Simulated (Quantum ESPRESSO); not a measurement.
# Collinear magnetic orders of CaFeAsF with Quantum ESPRESSO

A self-consistent run ends on one state, which hangs on the start. Several orders of CaFeAsF are started in Quantum ESPRESSO and their energies compared.

Main program and level: Quantum ESPRESSO 7.5; LDA; plane waves with GBRV 1.5 LDA potentials, no spin-orbit coupling.

### Step 1. The starting structure

Symmetry: Pmmn, No. 59, orthorhombic system. Conventional cell: a = 3.933 Å, b = 3.981 Å, c = 9.019 Å, α = 90.00°, β = 90.00°, γ = 90.00°. Nearest to Ca lie 4 F at 2.36 to 2.37 Å and 4 As at 3.21 Å. Nearest to Fe lie 4 As at 2.51 to 2.62 Å and 4 Fe at 2.80 Å. As has 4 Fe at 2.51 to 2.62 Å and 4 Ca at 3.21 Å nearest. Nearest to F lie 4 Ca at 2.36 to 2.37 Å. Farther neighbours and most contacts between anions are not listed.

The cell comes from Materials Project 2023-11-01, a database of computed structures, and need not be the stable phase.

### Step 2. Start 1: ferro ++

The signs are those of the starting moments on the seeded atoms, the atoms that are given a moment.

Contents of pw.in:

```
&CONTROL
  calculation = 'scf'
  prefix = 'pwscf'
  outdir = './tmp'
  pseudo_dir = './pseudo'
  disk_io = 'nowf'
/
&SYSTEM
  ibrav = 0
  nat = 8
  ntyp = 4
  ecutwfc = 40
  ecutrho = 280
  nbnd = 53
  occupations = 'smearing'
  smearing = 'fd'
  degauss = 0.00734986
  nspin = 2
  starting_magnetization(1) = 0
  starting_magnetization(2) = 0.175
  starting_magnetization(3) = 0
  starting_magnetization(4) = 0
/
&ELECTRONS
  conv_thr = 1.6d-08
  electron_maxstep = 150
  mixing_beta = 0.3
/
ATOMIC_SPECIES
Ca     40.0780 ca_lda_v1.uspp.F.UPF
Fe     55.8450 fe_lda_v1.5.uspp.F.UPF
As     74.9216 as_lda_v1.uspp.F.UPF
F      18.9984 f_lda_v1.4.uspp.F.UPF
CELL_PARAMETERS angstrom
   3.9333360000    0.0000000000    0.0000000000
   0.0000000000    3.9812760000    0.0000000000
   0.0000000000    0.0000000000    9.0189180000
ATOMIC_POSITIONS crystal
Ca      0.5000000000    0.0000000000    0.1440950000
Ca      0.0000000000    0.5000000000    0.8559050000
Fe      0.5000000000    0.5000000000    0.4918570000
Fe      0.0000000000    0.0000000000    0.5081430000
As      0.5000000000    0.0000000000    0.6809000000
As      0.0000000000    0.5000000000    0.3191000000
F       0.5000000000    0.5000000000    0.0005490000
F       0.0000000000    0.0000000000    0.9994510000
K_POINTS automatic
6 6 6 0 0 0
```

The run is started by

```console
> OMP_NUM_THREADS=1 mpirun -n 4 pw.x -nk 4 -in pw.in > pw.out
```

Log:

```text
Program PWSCF v.7.5 starts

     Message from routine setup:
     using ibrav=0 with symmetry is DISCOURAGED, use correct ibrav instead

     K-points division:     npool     =       4
     Subspace diagonalization in iterative solution of the eigenvalue problem:

     G-vector sticks info
     --------------------
     sticks:   dense  smooth     PW     G-vecs:    dense   smooth      PW
     Sum        1247     715    217                75433    32627    5405

     Using Slab Decomposition

     bravais-lattice index     =            0
     lattice parameter (alat)  =       7.4329  a.u.
     unit-cell volume          =     953.0910 (a.u.)^3
     number of atoms/cell      =            8
     number of atomic types    =            4
     number of electrons       =        76.00
     number of Kohn-Sham states=           53
     kinetic-energy cutoff     =      40.0000  Ry
     charge density cutoff     =     280.0000  Ry
     scf convergence threshold =      1.6E-08
     mixing beta               =       0.3000
     number of iterations used =            8  plain     mixing
     Exchange-correlation=  SLA  PZ   NOGX NOGC
                           (   1   1   0   0   0   0   0)

     celldm(1)=   7.432928  celldm(2)=   0.000000  celldm(3)=   0.000000
     celldm(4)=   0.000000  celldm(5)=   0.000000  celldm(6)=   0.000000

     crystal axes: (cart. coord. in units of alat)
               a(1) = (   1.000000   0.000000   0.000000 )
               a(2) = (   0.000000   1.012188   0.000000 )
               a(3) = (   0.000000   0.000000   2.292944 )

     reciprocal axes: (cart. coord. in units 2 pi/alat)
               b(1) = (  1.000000  0.000000  0.000000 )
               b(2) = (  0.000000  0.987959  0.000000 )
               b(3) = (  0.000000  0.000000  0.436121 )

     PseudoPot. # 1 for Ca read from file:
     ca_lda_v1.uspp.F.UPF
     Pseudo is Ultrasoft + core correction, Zval = 10.0
     Generated by new atomic code, or converted to UPF format
     Using radial grid of  845 points,  6 beta functions with:
                l(1) =   0
                l(2) =   0
                l(3) =   1
                l(4) =   1
                l(5) =   2
                l(6) =   2
     Q(r) pseudized with  8 coefficients,  rinner =    1.500   1.500   1.500
                                                       1.500   1.500

     PseudoPot. # 2 for Fe read from file:
     fe_lda_v1.5.uspp.F.UPF
     Pseudo is Ultrasoft + core correction, Zval = 16.0
     Generated by new atomic code, or converted to UPF format
     Using radial grid of  861 points,  6 beta functions with:
                l(1) =   0
                l(2) =   0
                l(3) =   1
                l(4) =   1
                l(5) =   2
                l(6) =   2
     Q(r) pseudized with  8 coefficients,  rinner =    1.000   1.000   1.000
                                                       1.000   1.000

     PseudoPot. # 3 for As read from file:
     as_lda_v1.uspp.F.UPF
     Pseudo is Ultrasoft + core correction, Zval =  5.0
     Generated by new atomic code, or converted to UPF format
     Using radial grid of  875 points,  6 beta functions with:
                l(1) =   0
                l(2) =   0
                l(3) =   1
                l(4) =   1
                l(5) =   2
                l(6) =   2
     Q(r) pseudized with  8 coefficients,  rinner =    1.300   1.300   1.300
                                                       1.300   1.300

     PseudoPot. # 4 for F  read from file:
     f_lda_v1.4.uspp.F.UPF
     Pseudo is Ultrasoft, Zval =  7.0
     Generated by new atomic code, or converted to UPF format
     Using radial grid of  799 points,  4 beta functions with:
                l(1) =   0
                l(2) =   0
                l(3) =   1
                l(4) =   1
     Q(r) pseudized with  8 coefficients,  rinner =    0.950   0.950   0.950

     atomic species   valence    mass     pseudopotential
     Ca               10.00    40.07800     Ca( 1.00)
     Fe               16.00    55.84500     Fe( 1.00)
     As                5.00    74.92160     As( 1.00)
     F                 7.00    18.99840     F ( 1.00)

     Starting magnetic structure
     atomic species   magnetization
     Ca              0.000
     Fe              0.175
     As              0.000
     F               0.000

      8 Sym. Ops., with inversion, found ( 4 have fractional translation)

   Cartesian axes

     site n.     atom                  positions (alat units)
         1        Ca     tau(   1) = (   0.5000000   0.0000000   0.3304017  )
         2        Ca     tau(   2) = (   0.0000000   0.5060941   1.9625420  )
         3        Fe     tau(   3) = (   0.5000000   0.5060941   1.1278004  )
         4        Fe     tau(   4) = (   0.0000000   0.0000000   1.1651433  )
         5        As     tau(   5) = (   0.5000000   0.0000000   1.5612654  )
         6        As     tau(   6) = (   0.0000000   0.5060941   0.7316783  )
         7        F      tau(   7) = (   0.5000000   0.5060941   0.0012588  )
         8        F      tau(   8) = (   0.0000000   0.0000000   2.2916849  )

     number of k points=    64  Fermi-Dirac smearing, width (Ry)=  0.0073
                       cart. coord. in units 2pi/alat
        k(    1) = (   0.0000000   0.0000000   0.0000000), wk =   0.0046296
        k(    2) = (   0.0000000   0.0000000   0.0726868), wk =   0.0092593
        k(    3) = (   0.0000000   0.0000000   0.1453735), wk =   0.0092593
        k(    4) = (   0.0000000   0.0000000  -0.2180603), wk =   0.0046296
        k(    5) = (   0.0000000   0.1646598   0.0000000), wk =   0.0092593
        [... 59 further k-points ...]

     Dense  grid:    75433 G-vectors     FFT dimensions: (  40,  48,  96)

     Smooth grid:    32627 G-vectors     FFT dimensions: (  30,  32,  72)

     Check: negative core charge=   -0.000015
     Generating pointlists ...
     new r_m :   0.2475 (alat units)  1.8396 (a.u.) for type    1
     new r_m :   0.2631 (alat units)  1.9558 (a.u.) for type    2
     new r_m :   0.2631 (alat units)  1.9558 (a.u.) for type    3
     new r_m :   0.2475 (alat units)  1.8396 (a.u.) for type    4

     Initial potential from superposition of free atoms

     starting charge      73.9901, renormalised to      76.0000
     Starting wfcs are   62 randomized atomic wfcs

     Self-consistent Calculation

     iteration #  1     ecut=    40.00 Ry     beta= 0.30
     Davidson diagonalization with overlap
     ethr =  1.00E-02,  avg # of iterations =  5.2

     total energy              =    -785.02211682 Ry
     estimated scf accuracy    <      96.31325715 Ry

     total magnetization       =     0.38 Bohr mag/cell
     absolute magnetization    =     0.68 Bohr mag/cell

     iteration #  2     ecut=    40.00 Ry     beta= 0.30
     Davidson diagonalization with overlap
     ethr =  1.00E-02,  avg # of iterations =  7.4

     total energy              =    -815.73040463 Ry
     estimated scf accuracy    <     409.85954970 Ry

     total magnetization       =     0.00 Bohr mag/cell
     absolute magnetization    =     0.12 Bohr mag/cell

     iteration #  3     ecut=    40.00 Ry     beta= 0.30
     Davidson diagonalization with overlap
     ethr =  1.00E-02,  avg # of iterations =  7.6

     total energy              =    -827.55749593 Ry
     estimated scf accuracy    <      31.63446044 Ry

     total magnetization       =     2.11 Bohr mag/cell
     absolute magnetization    =     2.31 Bohr mag/cell

     [... further iterations left out ...]

     iteration # 16     ecut=    40.00 Ry     beta= 0.30
     Davidson diagonalization with overlap
     ethr =  4.94E-08,  avg # of iterations =  4.3

     total energy              =    -827.82653164 Ry
     estimated scf accuracy    <       0.00000523 Ry

     total magnetization       =     5.33 Bohr mag/cell
     absolute magnetization    =     5.60 Bohr mag/cell

     iteration # 17     ecut=    40.00 Ry     beta= 0.30
     Davidson diagonalization with overlap
     ethr =  6.88E-09,  avg # of iterations =  3.0

     total energy              =    -827.82653238 Ry
     estimated scf accuracy    <       0.00000037 Ry

     total magnetization       =     5.34 Bohr mag/cell
     absolute magnetization    =     5.60 Bohr mag/cell

     iteration # 18     ecut=    40.00 Ry     beta= 0.30
     Davidson diagonalization with overlap
     ethr =  4.87E-10,  avg # of iterations =  4.4

     total energy              =    -827.82653263 Ry
     estimated scf accuracy    <       0.00000016 Ry

     total magnetization       =     5.34 Bohr mag/cell
     absolute magnetization    =     5.60 Bohr mag/cell

     iteration # 19     ecut=    40.00 Ry     beta= 0.30
     Davidson diagonalization with overlap
     ethr =  2.08E-10,  avg # of iterations =  2.0

     Magnetic moment per site  (integrated on atomic sphere of radius R)
     atom   1 (R=0.247)  charge=  7.5846  magn=  0.0053
     atom   2 (R=0.247)  charge=  7.5846  magn=  0.0053
     atom   3 (R=0.263)  charge= 14.3171  magn=  2.5820
     atom   4 (R=0.263)  charge= 14.3171  magn=  2.5820
     atom   5 (R=0.263)  charge=  2.8374  magn= -0.0216
     atom   6 (R=0.263)  charge=  2.8374  magn= -0.0216
     atom   7 (R=0.247)  charge=  7.0502  magn=  0.0034
     atom   8 (R=0.247)  charge=  7.0502  magn=  0.0034

     End of self-consistent calculation

     Number of k-points >= 100: set verbosity='high' to print the bands.

     the Fermi energy is     8.5888 ev

!    total energy              =    -827.82653268 Ry
     estimated scf accuracy    <          6.1E-09 Ry
     smearing contrib. (-TS)   =      -0.01267671 Ry
     internal energy E=F+TS    =    -827.81385597 Ry

     The total energy is F=E-TS. E is the sum of the following terms:
     one-electron contribution =    -524.37530299 Ry
     hartree contribution      =     290.25221741 Ry
     xc contribution           =    -161.60338502 Ry
     ewald contribution        =    -432.08738537 Ry

     total magnetization       =     5.34 Bohr mag/cell
     absolute magnetization    =     5.60 Bohr mag/cell

     convergence has been achieved in  19 iterations

=------------------------------------------------------------------------------=
   JOB DONE.
=------------------------------------------------------------------------------=
```

The job ended after 2.7 min (4 MPI ranks of Intel Xeon 6975P-C (Granite Rapids), shared host; peak memory 1.1 GiB; 11 min of CPU time).

Spin moment in the atom's sphere by atom:

```csv
atom,spin moment in the atom's sphere (μB)
Ca1,0.01
Ca2,0.01
Fe3,2.58
Fe4,2.58
As5,-0.02
As6,-0.02
F7,0.00
F8,0.00
```

Numbers from this step:

```yaml
smearing_term_ts: 0.1725 eV
magnetization: 5.338 μB
absolute_magnetization: 5.601 μB
final_state: ferromagnetic
```

### Step 3. Start 2: antiferro +−

Edit pw.in of step 2 so:

```diff
@@ -10,6 +10,6 @@
   nat = 8
-  ntyp = 4
+  ntyp = 5
   ecutwfc = 40
   ecutrho = 280
-  nbnd = 53
+  nbnd = 50
   occupations = 'smearing'
@@ -20,4 +20,5 @@
   starting_magnetization(2) = 0.175
-  starting_magnetization(3) = 0
+  starting_magnetization(3) = -0.175
   starting_magnetization(4) = 0
+  starting_magnetization(5) = 0
 /
@@ -30,3 +31,4 @@
 Ca     40.0780 ca_lda_v1.uspp.F.UPF
-Fe     55.8450 fe_lda_v1.5.uspp.F.UPF
+Fe1    55.8450 fe_lda_v1.5.uspp.F.UPF
+Fe2    55.8450 fe_lda_v1.5.uspp.F.UPF
 As     74.9216 as_lda_v1.uspp.F.UPF
@@ -40,4 +42,4 @@
 Ca      0.0000000000    0.5000000000    0.8559050000
-Fe      0.5000000000    0.5000000000    0.4918570000
-Fe      0.0000000000    0.0000000000    0.5081430000
+Fe1     0.5000000000    0.5000000000    0.4918570000
+Fe2     0.0000000000    0.0000000000    0.5081430000
 As      0.5000000000    0.0000000000    0.6809000000
```

Log:

```text
[banner, memory and clock lines left out]
Program PWSCF v.7.5 starts

     Message from routine setup:
     using ibrav=0 with symmetry is DISCOURAGED, use correct ibrav instead

     bravais-lattice index     =            0
     lattice parameter (alat)  =       7.4329  a.u.
     unit-cell volume          =     953.0910 (a.u.)^3
     number of atoms/cell      =            8
     number of atomic types    =            5
     number of electrons       =        76.00
     number of Kohn-Sham states=           50
     kinetic-energy cutoff     =      40.0000  Ry
     charge density cutoff     =     280.0000  Ry
     scf convergence threshold =      1.6E-08
     mixing beta               =       0.3000
     number of iterations used =            8  plain     mixing
     Exchange-correlation=  SLA  PZ   NOGX NOGC
                           (   1   1   0   0   0   0   0)

     celldm(1)=   7.432928  celldm(2)=   0.000000  celldm(3)=   0.000000
     celldm(4)=   0.000000  celldm(5)=   0.000000  celldm(6)=   0.000000

     crystal axes: (cart. coord. in units of alat)
               a(1) = (   1.000000   0.000000   0.000000 )
               a(2) = (   0.000000   1.012188   0.000000 )
               a(3) = (   0.000000   0.000000   2.292944 )

     reciprocal axes: (cart. coord. in units 2 pi/alat)
               b(1) = (  1.000000  0.000000  0.000000 )
               b(2) = (  0.000000  0.987959  0.000000 )
               b(3) = (  0.000000  0.000000  0.436121 )

     PseudoPot. # 1 for Ca read from file:
     ca_lda_v1.uspp.F.UPF
     Pseudo is Ultrasoft + core correction, Zval = 10.0

     PseudoPot. # 2 for Fe read from file:
     fe_lda_v1.5.uspp.F.UPF
     Pseudo is Ultrasoft + core correction, Zval = 16.0

     PseudoPot. # 3 for Fe read from file:
     fe_lda_v1.5.uspp.F.UPF
     Pseudo is Ultrasoft + core correction, Zval = 16.0

     PseudoPot. # 4 for As read from file:
     as_lda_v1.uspp.F.UPF
     Pseudo is Ultrasoft + core correction, Zval =  5.0

     PseudoPot. # 5 for F  read from file:
     f_lda_v1.4.uspp.F.UPF
     Pseudo is Ultrasoft, Zval =  7.0

     atomic species   valence    mass     pseudopotential
     Ca               10.00    40.07800     Ca( 1.00)
     Fe1              16.00    55.84500     Fe( 1.00)
     Fe2              16.00    55.84500     Fe( 1.00)
     As                5.00    74.92160     As( 1.00)
     F                 7.00    18.99840     F ( 1.00)

     Starting magnetic structure
     atomic species   magnetization
     Ca              0.000
     Fe1             0.175
     Fe2            -0.175
     As              0.000
     F               0.000

      4 Sym. Ops. (no inversion) found

   Cartesian axes

     site n.     atom                  positions (alat units)
         1        Ca     tau(   1) = (   0.5000000   0.0000000   0.3304017  )
         2        Ca     tau(   2) = (   0.0000000   0.5060941   1.9625420  )
         3        Fe1    tau(   3) = (   0.5000000   0.5060941   1.1278004  )
         4        Fe2    tau(   4) = (   0.0000000   0.0000000   1.1651433  )
         5        As     tau(   5) = (   0.5000000   0.0000000   1.5612654  )
         6        As     tau(   6) = (   0.0000000   0.5060941   0.7316783  )
         7        F      tau(   7) = (   0.5000000   0.5060941   0.0012588  )
         8        F      tau(   8) = (   0.0000000   0.0000000   2.2916849  )

     number of k points=    64  Fermi-Dirac smearing, width (Ry)=  0.0073
                       cart. coord. in units 2pi/alat
        k(    1) = (   0.0000000   0.0000000   0.0000000), wk =   0.0046296
        k(    2) = (   0.0000000   0.0000000   0.0726868), wk =   0.0092593
        k(    3) = (   0.0000000   0.0000000   0.1453735), wk =   0.0092593
        k(    4) = (   0.0000000   0.0000000  -0.2180603), wk =   0.0046296
        k(    5) = (   0.0000000   0.1646598   0.0000000), wk =   0.0092593
        [... 59 further k-points ...]

     Dense  grid:    75433 G-vectors     FFT dimensions: (  40,  45,  96)

     Smooth grid:    32627 G-vectors     FFT dimensions: (  30,  32,  72)

     Check: negative core charge=   -0.000015
     Generating pointlists ...
     new r_m :   0.2475 (alat units)  1.8396 (a.u.) for type    1
     new r_m :   0.2631 (alat units)  1.9558 (a.u.) for type    2
     new r_m :   0.2631 (alat units)  1.9558 (a.u.) for type    3
     new r_m :   0.2631 (alat units)  1.9558 (a.u.) for type    4
     new r_m :   0.2475 (alat units)  1.8396 (a.u.) for type    5

     Initial potential from superposition of free atoms

     starting charge      73.9901, renormalised to      76.0000
     Starting wfcs are   62 randomized atomic wfcs

     Self-consistent Calculation

     iteration #  1     ecut=    40.00 Ry     beta= 0.30
     Davidson diagonalization with overlap
     ethr =  1.00E-02,  avg # of iterations =  4.4

     total energy              =    -784.94595038 Ry
     estimated scf accuracy    <      96.46314995 Ry

     total magnetization       =     0.00 Bohr mag/cell
     absolute magnetization    =     0.57 Bohr mag/cell

     iteration #  2     ecut=    40.00 Ry     beta= 0.30
     Davidson diagonalization with overlap
     ethr =  1.00E-02,  avg # of iterations =  7.6

     total energy              =    -815.74920393 Ry
     estimated scf accuracy    <     409.96728187 Ry

     total magnetization       =    -0.00 Bohr mag/cell
     absolute magnetization    =     0.11 Bohr mag/cell

     [... further iterations left out ...]

     iteration # 23     ecut=    40.00 Ry     beta= 0.30
     Davidson diagonalization with overlap
     ethr =  3.53E-11,  avg # of iterations =  2.4

     total energy              =    -827.83562481 Ry
     estimated scf accuracy    <       0.00000002 Ry

     total magnetization       =    -0.00 Bohr mag/cell
     absolute magnetization    =     5.35 Bohr mag/cell

     iteration # 24     ecut=    40.00 Ry     beta= 0.30
     Davidson diagonalization with overlap
     ethr =  2.90E-11,  avg # of iterations =  1.3

     Magnetic moment per site  (integrated on atomic sphere of radius R)
     atom   1 (R=0.247)  charge=  7.5833  magn=  0.0001
     atom   2 (R=0.247)  charge=  7.5836  magn= -0.0001
     atom   3 (R=0.263)  charge= 14.3302  magn=  2.4433
     atom   4 (R=0.263)  charge= 14.3300  magn= -2.4432
     atom   5 (R=0.263)  charge=  2.8394  magn=  0.0046
     atom   6 (R=0.263)  charge=  2.8399  magn= -0.0046
     atom   7 (R=0.247)  charge=  7.0507  magn= -0.0020
     atom   8 (R=0.247)  charge=  7.0505  magn=  0.0020

     End of self-consistent calculation

     Number of k-points >= 100: set verbosity='high' to print the bands.

     the Fermi energy is     8.8789 ev

!    total energy              =    -827.83562481 Ry
     estimated scf accuracy    <          2.1E-09 Ry
     smearing contrib. (-TS)   =      -0.01309404 Ry
     internal energy E=F+TS    =    -827.82253077 Ry

     The total energy is F=E-TS. E is the sum of the following terms:
     one-electron contribution =    -524.63784243 Ry
     hartree contribution      =     290.49499062 Ry
     xc contribution           =    -161.59229359 Ry
     ewald contribution        =    -432.08738537 Ry

     total magnetization       =     0.00 Bohr mag/cell
     absolute magnetization    =     5.35 Bohr mag/cell

     convergence has been achieved in  24 iterations
```

Elapsed: 4.6 min, on 4 MPI ranks; peak memory 1.1 GiB.

Spin moment in the atom's sphere by atom:

```csv
atom,spin moment in the atom's sphere (μB)
Ca1,0.00
Ca2,0.00
Fe3,2.44
Fe4,-2.44
As5,0.00
As6,0.00
F7,0.00
F8,0.00
```

This step gave:

```yaml
smearing_term_ts: 0.1782 eV
magnetization: 0 μB
absolute_magnetization: 5.354 μB
final_state: antiferromagnetic
```

(Continued in part 2 of 2.)

[Logs and program files are shortened in this print: banners, set-up blocks, solver, clock and traceback lines can be left out without a mark of their own.]

[Logs are printed without paths, hosts, clocks, repeated set-up lines and the standing remarks that a program may print on its own settings, such as how far it seeks lower states.]

[Hosts, paths, dates, database ids (printed as entryN), source tags and the programs' standing remarks are cut or masked in the printed files.]

[Where a cell is said to come from a database of computed structures, the database is the Materials Project.]
